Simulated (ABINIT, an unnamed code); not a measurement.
# A GW chain in ABINIT: AlAs (F-43m), part 2 of 3

Wanted: ground state, empty states, screening and self-energy for AlAs (F-43m).

ABINIT 10.8.3.22 (patched build); LDA and many-body steps on it, plane waves. Known limits of the many-body steps: not at the basis limit; exchange with frozen shells missing; no spin-orbit coupling; coarse k mesh.

So far. Step 2 (Ground state): The gap is indirect, with the least direct gap 0.48 eV higher.

### Step 3. Bands along the symmetry lines

Level of this step: DFT, LDA, plane waves, norm-conserving pseudopotentials (ABINIT).

The cheap functional maps the bands first; the places of the edges decide which points the dearer methods must see.

run.abi

```
acell 3*1.0 Angstrom
rprim 
  -0.000000000000 2.830400000000 2.830400000000
  2.830400000000 0.000000000000 2.830400000000
  2.830400000000 2.830400000000 0.000000000000
ntypat 2
znucl 13 33
natom 2
typat 1 2
xred 
  0.000000000000 0.000000000000 0.000000000000
  0.250000000000 0.250000000000 0.250000000000
pp_dirpath "pseudos"
pseudos "Al.upf, As.upf"
ecut 34
iscf -2
irdden 1
kptopt 0
nkpt 50
kpt 
  0.00000000 0.00000000 0.00000000
  -0.06250000 -0.06250000 0.00000000
  -0.12500000 -0.12500000 0.00000000
  -0.18750000 -0.18750000 0.00000000
  -0.25000000 -0.25000000 0.00000000
  -0.31250000 -0.31250000 0.00000000
  -0.37500000 -0.37500000 0.00000000
  -0.43750000 -0.43750000 0.00000000
  -0.50000000 -0.50000000 0.00000000
  -0.48437500 -0.48437500 0.03125000
  -0.46875000 -0.46875000 0.06250000
  -0.45312500 -0.45312500 0.09375000
  -0.43750000 -0.43750000 0.12500000
  -0.42187500 -0.42187500 0.15625000
  -0.40625000 -0.40625000 0.18750000
  -0.39062500 -0.39062500 0.21875000
  -0.37500000 -0.37500000 0.25000000
  -0.37500000 0.00000000 0.37500000
  -0.32812500 0.00000000 0.32812500
  -0.28125000 0.00000000 0.28125000
  -0.23437500 0.00000000 0.23437500
  -0.18750000 0.00000000 0.18750000
  -0.14062500 0.00000000 0.14062500
  -0.09375000 0.00000000 0.09375000
  -0.04687500 0.00000000 0.04687500
  0.00000000 0.00000000 0.00000000
  0.00000000 0.00000000 0.06250000
  0.00000000 0.00000000 0.12500000
  0.00000000 0.00000000 0.18750000
  0.00000000 0.00000000 0.25000000
  0.00000000 0.00000000 0.31250000
  0.00000000 0.00000000 0.37500000
  0.00000000 0.00000000 0.43750000
  -0.00000000 -0.00000000 0.50000000
  -0.06250000 -0.03125000 0.46875000
  -0.12500000 -0.06250000 0.43750000
  -0.18750000 -0.09375000 0.40625000
  -0.25000000 -0.12500000 0.37500000
  -0.31250000 -0.15625000 0.34375000
  -0.37500000 -0.18750000 0.31250000
  -0.43750000 -0.21875000 0.28125000
  -0.50000000 -0.25000000 0.25000000
  -0.50000000 -0.28125000 0.21875000
  -0.50000000 -0.31250000 0.18750000
  -0.50000000 -0.34375000 0.15625000
  -0.50000000 -0.37500000 0.12500000
  -0.50000000 -0.40625000 0.09375000
  -0.50000000 -0.43750000 0.06250000
  -0.50000000 -0.46875000 0.03125000
  -0.50000000 -0.50000000 0.00000000
istwfk *1
nband 16
nbdbuf 2
tolwfr 1e-08
nstep 40
prtwf 0
prtvol 0
indata_prefix "in"
outdata_prefix "out"
tmpdata_prefix "tmp"
```

Launch:

```console
> abinit run.abi > log
```

Numbers of over 12 decimals in the logs are rounded to 6 here.

What it wrote:

```text
.Version 10.8.3.22 of ABINIT. v10.8.2 released Aug 2026.

 Symmetries : space group F-4 3 m (#216); Bravais cF (face-center cubic)
[... echo of the input left out ...]
== DATASET  1 ==================================================================
-   mpi_nproc: 1, omp_nthreads: -1 (-1 if OMP is not activated)

--- !DatasetInfo
iteration_state: {dtset: 1, }
dimensions: {natom: 2, nkpt: 50, mband: 16, nsppol: 1, nspinor: 1, nspden: 1, mpw: 2922, }
cutoff_energies: {ecut:  34.0, pawecutdg:  -1.0, }
electrons: {nelect:   1.80000000E+01, charge:   0.00000000E+00, occopt:   1.00000000E+00, tsmear:   1.00000000E-02, }

 Real(R)+Recip(G) space primitive vectors, cartesian coordinates (Bohr,Bohr^-1):
 R(1)=  0.0000000  5.3486808  5.3486808  G(1)= -0.0934810  0.0934810  0.0934810
 R(2)=  5.3486808  0.0000000  5.3486808  G(2)=  0.0934810 -0.0934810  0.0934810
 R(3)=  5.3486808  5.3486808  0.0000000  G(3)=  0.0934810  0.0934810 -0.0934810
 Unit cell volume ucvol=  3.0603426E+02 bohr^3
 Angles (23,13,12)=  6.00000000E+01  6.00000000E+01  6.00000000E+01 degrees

 getcut: wavevector=  0.0000  0.0000  0.0000  ngfft=  40  40  40
         ecut(hartree)=     34.000   => boxcut(ratio)=   2.01462

--- Pseudopotential description ------------------------------------------------
- Al Generated using ONCVPSP code by D. R. Hamann
- 13.00000   3.00000  180309                  znucl, zion, pspdat
12 -1012 2 -1 1854                            pspcod,pspxc,lmax,lloc,mmax
     nproj     2     2     2
  pspatm : epsatm=    0.57439143
         --- l  ekb(1:nproj) -->
             0    5.725870    0.726131
             1    6.190420    0.914022
             2   -4.229503   -0.925599
 pspatm: atomic psp has been read  and splines computed

- As Generated using ONCVPSP code by D. R. Hamann
- 33.00000  15.00000  180309                  znucl, zion, pspdat
12 -1012 2 -1 1326                            pspcod,pspxc,lmax,lloc,mmax
     nproj     2     2     2
  pspatm : epsatm=   28.05037194
         --- l  ekb(1:nproj) -->
[...]
pspatm: atomic psp has been read  and splines computed

--------------------------------------------------------------------------------

================================================================================
 prteigrs : about to open file out_EIG
 Non-SCF case, kpt    1 (  0.00000  0.00000  0.00000), residuals and eigenvalues=
  3.22E-09  6.04E-09  8.55E-09  3.09E-09  7.31E-09  4.17E-09  3.65E-09  5.68E-09
  8.54E-09  5.61E-09  1.56E-09  4.35E-09  8.80E-09  4.19E-09  6.04E-09  8.06E-08
 -1.1354E+00 -1.1354E+00 -1.1354E+00 -1.1350E+00 -1.1350E+00 -3.0167E-01
  1.3630E-01  1.3630E-01  1.3630E-01  2.0372E-01  2.9299E-01  2.9299E-01
  2.9299E-01  4.5370E-01  4.7043E-01  4.7043E-01
 Non-SCF case, kpt    2 ( -0.06250 -0.06250  0.00000), residuals and eigenvalues=
  5.43E-09  1.70E-09  2.46E-09  3.48E-09  9.03E-09  8.42E-09  5.98E-09  2.49E-09
[...]
-1.1353E+00 -1.1352E+00 -1.1352E+00 -1.1349E+00 -1.1348E+00 -2.9978E-01
[...]
3.0116E-01  4.4600E-01  4.6555E-01  4.7299E-01
 Non-SCF case, kpt    3 ( -0.12500 -0.12500  0.00000), residuals and eigenvalues=
[...]
3.2256E-01  4.0723E-01  4.8063E-01  4.9496E-01
[...]
Non-SCF case, kpt   49 ( -0.50000 -0.46875  0.03125), residuals and eigenvalues=
[...]
Non-SCF case, kpt   50 ( -0.50000 -0.50000  0.00000), residuals and eigenvalues=
[...]
-1.1355E+00 -1.1355E+00 -1.1354E+00 -1.1350E+00 -1.1349E+00 -2.3025E-01
 -6.3729E-02  5.6456E-02  5.6456E-02  1.8594E-01  2.1763E-01  5.1103E-01
[...]
--- !ResultsGS
iteration_state: {dtset: 1, }
comment   : Summary of ground state results
lattice_vectors:
- [ -0.0000000,   5.3486808,   5.3486808, ]
- [  5.3486808,   0.0000000,   5.3486808, ]
- [  5.3486808,   5.3486808,   0.0000000, ]
lattice_lengths: [   7.56418,    7.56418,    7.56418, ]
lattice_angles: [ 60.000,  60.000,  60.000, ] # degrees, (23, 13, 12)
lattice_volume:   3.0603426E+02
convergence: {deltae:  0.000E+00, res2:  0.000E+00, residm:  9.986E-09, diffor:  0.000E+00, }
etotal    :  -1.08364152E+02
entropy   :   0.00000000E+00
fermie    :   1.36295806E-01
cartesian_stress_tensor: null
pressure_GPa: null
xred      :
- [  0.0000E+00,   0.0000E+00,   0.0000E+00, Al]
- [  2.5000E-01,   2.5000E-01,   2.5000E-01, As]
cartesian_forces: null
force_length_stats: {min: null, max: null, mean: null, }

 Integrated electronic density in atomic spheres:
 ------------------------------------------------
 Atom  Sphere_radius  Integrated_density
[...]
================================================================================

 ----iterations are completed or convergence reached----

 Mean square residual over all n,k,spin=   52.727E-10; max=  99.863E-10
 reduced coordinates (array xred) for    2 atoms
       0.000000000000      0.000000000000      0.000000000000
       0.250000000000      0.250000000000      0.250000000000

 cartesian coordinates (angstrom) at end:
    1      0.000000     0.000000     0.000000
    2      1.415200     1.415200     1.415200
 length scales=  1.889726125908  1.889726125908  1.889726125908 bohr
              =  1.000000000000  1.000000000000  1.000000000000 angstroms
 prteigrs : about to open file out_EIG
 Eigenvalues (hartree) for nkpt=  50  k points:
 kpt#   1, nband= 16, wtk=  1.00000, kpt=  0.0000  0.0000  0.0000 (reduced coord)
[...]
kpt#   2, nband= 16, wtk=  1.00000, kpt= -0.0625 -0.0625  0.0000 (reduced coord)
[...]
kpt#   3, nband= 16, wtk=  1.00000, kpt= -0.1250 -0.1250  0.0000 (reduced coord)
[...]
kpt#  49, nband= 16, wtk=  1.00000, kpt= -0.5000 -0.4687  0.0313 (reduced coord)
[...]
kpt#  50, nband= 16, wtk=  1.00000, kpt= -0.5000 -0.5000  0.0000 (reduced coord)
  -1.13550   -1.13550   -1.13537   -1.13503   -1.13487   -0.23025   -0.06373    0.05646
   0.05646    0.18594    0.21763    0.51103    0.51103    0.56045    0.60131    0.60369

== END DATASET(S) ==============================================================
================================================================================

 -outvars: echo values of variables after computation  --------
            nband          16
             nkpt          50
          spgroup         216
 [... the other variables as echoed above ...]

 Calculation completed.
```

Numbers from this step:

| Quantity | Value |
| --- | --- |
| gap | 1.351 eV |
| k of the valence top | 0, 0, 0 |
| k of the conduction bottom | -0.5, -0.5, 0 |
| least direct gap | 1.835 eV |

The gap is 1.351 eV, as in the run before at this level.

The electronic bands at the labelled points (eV, zero at the top of the highest filled band):

```csv
point,band 6,band 7,band 8,band 9,band 10,band 11,band 12,band 13
Γ,-11.92,0.00,0.00,0.00,1.83,4.26,4.26,4.26
halfway,-11.15,-3.25,-1.34,-1.34,2.51,3.68,6.79,6.79
X,-9.97,-5.44,-2.17,-2.17,1.35,2.21,10.20,10.20
halfway,-9.97,-5.36,-2.72,-2.08,1.71,2.95,9.44,9.45
U,-10.00,-5.19,-3.43,-1.80,2.16,4.90,8.12,8.20
jump to K,-10.00,-5.19,-3.43,-1.80,2.16,4.90,8.12,8.20
halfway,-11.08,-3.72,-2.01,-0.46,3.61,4.88,5.15,5.83
Γ,-11.92,0.00,0.00,0.00,1.83,4.26,4.26,4.26
halfway,-11.35,-3.42,-0.48,-0.48,2.49,4.89,4.89,6.32
L,-10.51,-5.59,-0.82,-0.82,2.01,4.66,4.66,7.60
halfway,-10.26,-5.28,-2.71,-1.54,3.59,4.17,6.63,7.57
W,-9.94,-5.10,-3.19,-2.84,4.26,5.57,5.62,6.00
halfway,-9.96,-5.29,-2.70,-2.55,2.42,3.33,8.04,8.77
X,-9.97,-5.44,-2.17,-2.17,1.35,2.21,10.20,10.20
```

The electronic bands as a text plot (rows in eV, shown from -8.0 to 6.8 only):

```
    6.5 |    +++           +++              +         ++++ ++
    5.9 |    +              +++++++                  +   +++
    5.3 |  ++                 +++  ++      +        +    +++
    4.6 | +              ++     ++++++  ++++++++++++   ++   +
    4.0 |++  +                     ++++++           ++++++++
    3.4 |  ++ ++        +     +++++                  ++     ++
    2.8 |    ++++++    +   +++     ++    +++        +         ++
    2.2 | +     ++ ++++  ++          +  +   ++++++++         ++ +
    1.6 |+        +++++++             ++                       ++
    0.9 |
    0.3 |
   -0.3 |****                   *************
   -0.9 |    *              ****   ***       ********
   -1.5 |  ** ****        **     ****    **         ***
   -2.1 |    *    ********      *                    * **     ***
   -2.8 |              **     ** **        *          *  ******
   -3.4 |     **         *****              *          *****
   -4.0 |       **              *            **
   -4.6 |         *         ****
   -5.2 |          *********                   **   *************
   -5.8 |                                        ***
   -6.5 |
   -7.1 |
   -7.7 |
         Γ           X  U|K            Γ         L        W     X
```

### Step 4. Empty states on the mesh, 4×4×4 mesh, 90 bands

The sums over transitions need many empty states on a uniform mesh; this step solves for them.

run.abi

```
acell 3*1.0 Angstrom
rprim 
  -0.000000000000 2.830400000000 2.830400000000
  2.830400000000 0.000000000000 2.830400000000
  2.830400000000 2.830400000000 0.000000000000
ntypat 2
znucl 13 33
natom 2
typat 1 2
xred 
  0.000000000000 0.000000000000 0.000000000000
  0.250000000000 0.250000000000 0.250000000000
pp_dirpath "pseudos"
pseudos "Al.upf, As.upf"
ecut 34
ngkpt 4 4 4
nshiftk 1
shiftk 0 0 0
kptopt 1
chksymbreak 0
iscf -2
irdden 1
istwfk *1
nband 90
nbdbuf 8
tolwfr 1e-09
nstep 60
prtvol 0
indata_prefix "in"
outdata_prefix "out"
tmpdata_prefix "tmp"
```

Launch:

```console
> abinit run.abi > log
```

What it wrote:

```text
.Version 10.8.3.22 of ABINIT. v10.8.2 released Aug 2026.

 Symmetries : space group F-4 3 m (#216); Bravais cF (face-center cubic)
[... echo of the input left out ...]
== DATASET  1 ==================================================================
-   mpi_nproc: 1, omp_nthreads: -1 (-1 if OMP is not activated)

--- !DatasetInfo
iteration_state: {dtset: 1, }
dimensions: {natom: 2, nkpt: 8, mband: 90, nsppol: 1, nspinor: 1, nspden: 1, mpw: 2914, }
cutoff_energies: {ecut:  34.0, pawecutdg:  -1.0, }
electrons: {nelect:   1.80000000E+01, charge:   0.00000000E+00, occopt:   1.00000000E+00, tsmear:   1.00000000E-02, }

 Real(R)+Recip(G) space primitive vectors, cartesian coordinates (Bohr,Bohr^-1):
 R(1)=  0.0000000  5.3486808  5.3486808  G(1)= -0.0934810  0.0934810  0.0934810
 R(2)=  5.3486808  0.0000000  5.3486808  G(2)=  0.0934810 -0.0934810  0.0934810
 R(3)=  5.3486808  5.3486808  0.0000000  G(3)=  0.0934810  0.0934810 -0.0934810
 Unit cell volume ucvol=  3.0603426E+02 bohr^3
 Angles (23,13,12)=  6.00000000E+01  6.00000000E+01  6.00000000E+01 degrees

 getcut: wavevector=  0.0000  0.0000  0.0000  ngfft=  40  40  40
         ecut(hartree)=     34.000   => boxcut(ratio)=   2.01462

--- Pseudopotential description ------------------------------------------------
- Al Generated using ONCVPSP code by D. R. Hamann
- 13.00000   3.00000  180309                  znucl, zion, pspdat
12 -1012 2 -1 1854                            pspcod,pspxc,lmax,lloc,mmax
     nproj     2     2     2
  pspatm : epsatm=    0.57439143
         --- l  ekb(1:nproj) -->
             0    5.725870    0.726131
             1    6.190420    0.914022
             2   -4.229503   -0.925599
 pspatm: atomic psp has been read  and splines computed

- As Generated using ONCVPSP code by D. R. Hamann
- 33.00000  15.00000  180309                  znucl, zion, pspdat
12 -1012 2 -1 1326                            pspcod,pspxc,lmax,lloc,mmax
     nproj     2     2     2
  pspatm : epsatm=   28.05037194
         --- l  ekb(1:nproj) -->
[...]
pspatm: atomic psp has been read  and splines computed

--------------------------------------------------------------------------------

================================================================================
 prteigrs : about to open file out_EIG
 Non-SCF case, kpt    1 (  0.00000  0.00000  0.00000), residuals and eigenvalues=
  1.89E-10  6.47E-10  2.54E-10  1.21E-10  2.54E-10  7.99E-10  8.69E-11  3.05E-10
  8.74E-10  8.96E-10  9.70E-11  1.33E-10  9.39E-10  8.85E-10  9.07E-11  4.47E-10
  7.64E-11  1.31E-10  7.03E-10  7.98E-10  1.21E-10  4.84E-10  8.99E-10  1.69E-10
[...]
1.87E-05  1.46E-04
 -1.1354E+00 -1.1354E+00 -1.1354E+00 -1.1350E+00 -1.1350E+00 -3.0167E-01
  1.3630E-01  1.3630E-01  1.3630E-01  2.0372E-01  2.9299E-01  2.9299E-01
  2.9299E-01  4.5370E-01  4.7043E-01  4.7043E-01  5.5365E-01  5.5365E-01
[...]
2.9084E+00  2.9084E+00  2.9084E+00  2.9802E+00  2.9802E+00  2.9802E+00
  2.9905E+00  2.9905E+00  3.0442E+00  3.0442E+00  3.0443E+00  3.0611E+00
 prteigrs : prtvol=0 or 1, do not print more k-points.

--- !ResultsGS
iteration_state: {dtset: 1, }
comment   : Summary of ground state results
lattice_vectors:
- [ -0.0000000,   5.3486808,   5.3486808, ]
- [  5.3486808,   0.0000000,   5.3486808, ]
- [  5.3486808,   5.3486808,   0.0000000, ]
lattice_lengths: [   7.56418,    7.56418,    7.56418, ]
lattice_angles: [ 60.000,  60.000,  60.000, ] # degrees, (23, 13, 12)
lattice_volume:   3.0603426E+02
convergence: {deltae:  0.000E+00, res2:  0.000E+00, residm:  9.962E-10, diffor:  0.000E+00, }
etotal    :  -1.08364152E+02
entropy   :   0.00000000E+00
fermie    :   1.36295806E-01
cartesian_stress_tensor: null
pressure_GPa: null
xred      :
- [  0.0000E+00,   0.0000E+00,   0.0000E+00, Al]
- [  2.5000E-01,   2.5000E-01,   2.5000E-01, As]
cartesian_forces: null
force_length_stats: {min: null, max: null, mean: null, }

 Integrated electronic density in atomic spheres:
 ------------------------------------------------
 Atom  Sphere_radius  Integrated_density
[...]
================================================================================

 ----iterations are completed or convergence reached----

 Mean square residual over all n,k,spin=   46.556E-11; max=  99.617E-11
 reduced coordinates (array xred) for    2 atoms
       0.000000000000      0.000000000000      0.000000000000
       0.250000000000      0.250000000000      0.250000000000

 cartesian coordinates (angstrom) at end:
    1      0.000000     0.000000     0.000000
    2      1.415200     1.415200     1.415200
 length scales=  1.889726125908  1.889726125908  1.889726125908 bohr
              =  1.000000000000  1.000000000000  1.000000000000 angstroms
 prteigrs : about to open file out_EIG
 Eigenvalues (hartree) for nkpt=   8  k points:
 kpt#   1, nband= 90, wtk=  0.01563, kpt=  0.0000  0.0000  0.0000 (reduced coord)
[...]
2.61986    2.75124    2.75124    2.75124    2.75196    2.75196    2.90838    2.90838
   2.90838    2.98024    2.98024    2.98024    2.99050    2.99050    3.04423    3.04423
   3.04426    3.06113
 prteigrs : prtvol=0 or 1, do not print more k-points.

== END DATASET(S) ==============================================================
================================================================================

 -outvars: echo values of variables after computation  --------
            nband          90
             nkpt           8
          spgroup         216
 [... the other variables as echoed above ...]

 Calculation completed.
```

This step gave:

- gap: 1.351 eV
- k of the valence top: 0, 0, 0
- k of the conduction bottom: 0.5, 0.5, 0
- least direct gap: 1.835 eV
- k points computed: 8
- lowest point of the top converged band, above the valence top: 70.1548 eV

On this mesh the gap is 1.351 eV.

### Step 5. Screening, 4×4×4 mesh, 82 bands, screening to 176.9 eV

The RPA dielectric matrix is built and inverted for each q.

This step: RPA screening on LDA, plane waves, norm-conserving pseudopotentials.

run.abi: that of step 4 with these lines changed.

```diff
@@ -20,10 +20,11 @@
 chksymbreak 0
-iscf -2
-irdden 1
 istwfk *1
-nband 90
-nbdbuf 8
-tolwfr 1e-09
-nstep 60
-prtvol 0
+occopt 1
+irdwfk 1
+optdriver 3
+nband 82
+ecuteps 6.5
+inclvkb 2
+awtr 1
+symchi 1
 indata_prefix "in"
```

Launch:

```console
> abinit run.abi > log
```

What it wrote:

```text
.Version 10.8.3.22 of ABINIT. v10.8.2 released Aug 2026.

 Symmetries : space group F-4 3 m (#216); Bravais cF (face-center cubic)
[... echo of the input left out ...]
== DATASET  1 ==================================================================
-   mpi_nproc: 1, omp_nthreads: -1 (-1 if OMP is not activated)

--- !DatasetInfo
iteration_state: {dtset: 1, }
dimensions: {natom: 2, nkpt: 8, mband: 82, nsppol: 1, nspinor: 1, nspden: 1, mpw: 2914, }
cutoff_energies: {ecut:  34.0, pawecutdg:  -1.0, }
electrons: {nelect:   1.80000000E+01, charge:   0.00000000E+00, occopt:   1.00000000E+00, tsmear:   1.00000000E-02, }

 SCREENING: Calculation of the susceptibility and dielectric matrices

 Based on a program developped by R.W. Godby, V. Olevano, G. Onida, and L. Reining.
 Incorporated in ABINIT by V. Olevano, G.-M. Rignanese, and M. Torrent.
.Using double precision arithmetic ; gwpc =  8

[... cell and pseudopotentials left out ...]
--------------------------------------------------------------------------------

 ==== K-mesh for the wavefunctions ====
 Number of points in the irreducible wedge :     8
[... list of points left out ...]
 Together with 24 symmetry operations and time-reversal symmetry
 yields    64 points in the full Brillouin Zone.

 ==== Q-mesh for the screening function ====
 Number of points in the irreducible wedge :     8
[... list of points left out ...]
 Together with 24 symmetry operations and time-reversal symmetry
 yields    64 points in the full Brillouin Zone.

 setmesh: FFT mesh size selected  =    30x   30x   30
          total number of points  =        27000

 vcoul_init : cutoff-mode = AUXILIARY_FUNCTION
 q-points for optical limit:   1
     1)      0.000010    0.000020    0.000030

- screening: taking advantage of time-reversal symmetry
- Maximum band index for partially occupied states nbvw = 9
- Remaining bands to be divided among processors   nbcw = 73
- Number of bands treated by each node ~73

 Number of electrons calculated from density =   18.0000; Expected =   18.0000
 average of density, n =  0.058817
 r_s =    1.5952
 omega_plasma =   23.3941 [eV]

 calculating chi0 at frequencies [eV] :
  1    0.000000E+00    0.000000E+00
  2    0.000000E+00    2.339413E+01

--------------------------------------------------------------------------------
  q-point number  1        q = ( 0.000000, 0.000000, 0.000000) [r.l.u.]
--------------------------------------------------------------------------------
[... chi0 elements left out ...]
 For q-point:  0.000010 0.000020 0.000030
  dielectric constant =  15.6747
  dielectric constant without local fields =  17.5485

  Average fulfillment of the sum rule on Im[epsilon] for q-point    1 :     56.45  [%]
[... wings left out ...]
  q-point number  2        q = ( 0.250000, 0.000000, 0.000000) [r.l.u.]
--------------------------------------------------------------------------------
[... chi0 elements left out ...]
  Average fulfillment of the sum rule on Im[epsilon] for q-point    2 :     66.14  [%]

 [... 6 further q-points ...]
```

This step gave:

```yaml
eps_infinity_with_local_fields_on_this_mesh_along_the_program_s_q_direction: 15.67
the_same_without_local_fields: 17.55
plasma_frequency: 23.39 eV
plane_waves_in_the_screening_matrix: 259
```

Local fields lower ε∞ by 11 %. On a Γ-centred mesh this coarse the value itself is usually too large, while a short band sum pulls it down.

(Continued in part 3 of 3.)

[Paths, hosts, dates, memory and timing lines, banners, echoed tables and standing remarks are left out of the program output.]

[Logs are printed without paths, hosts, clocks, repeated set-up lines and the standing remarks that a program may print on its own settings, such as how far it seeks lower states.]

[Runs of the session that timed out or met a known fault of the program may be left out.]

[Hosts, paths, dates, database ids (printed as entryN), source tags and the programs' standing remarks are cut or masked in the printed files.]

[G0W0 gaps are taken among the corrected bands and points alone; a level outside them can change the order at an edge.]

[Where the unnamed code stands beside ABINIT at settings called matched, ABINIT's density can come from a denser mesh and the files from another edition; pairs whose starting gaps differed by over 0.03 eV were left out, so agreement reads better than it is.]
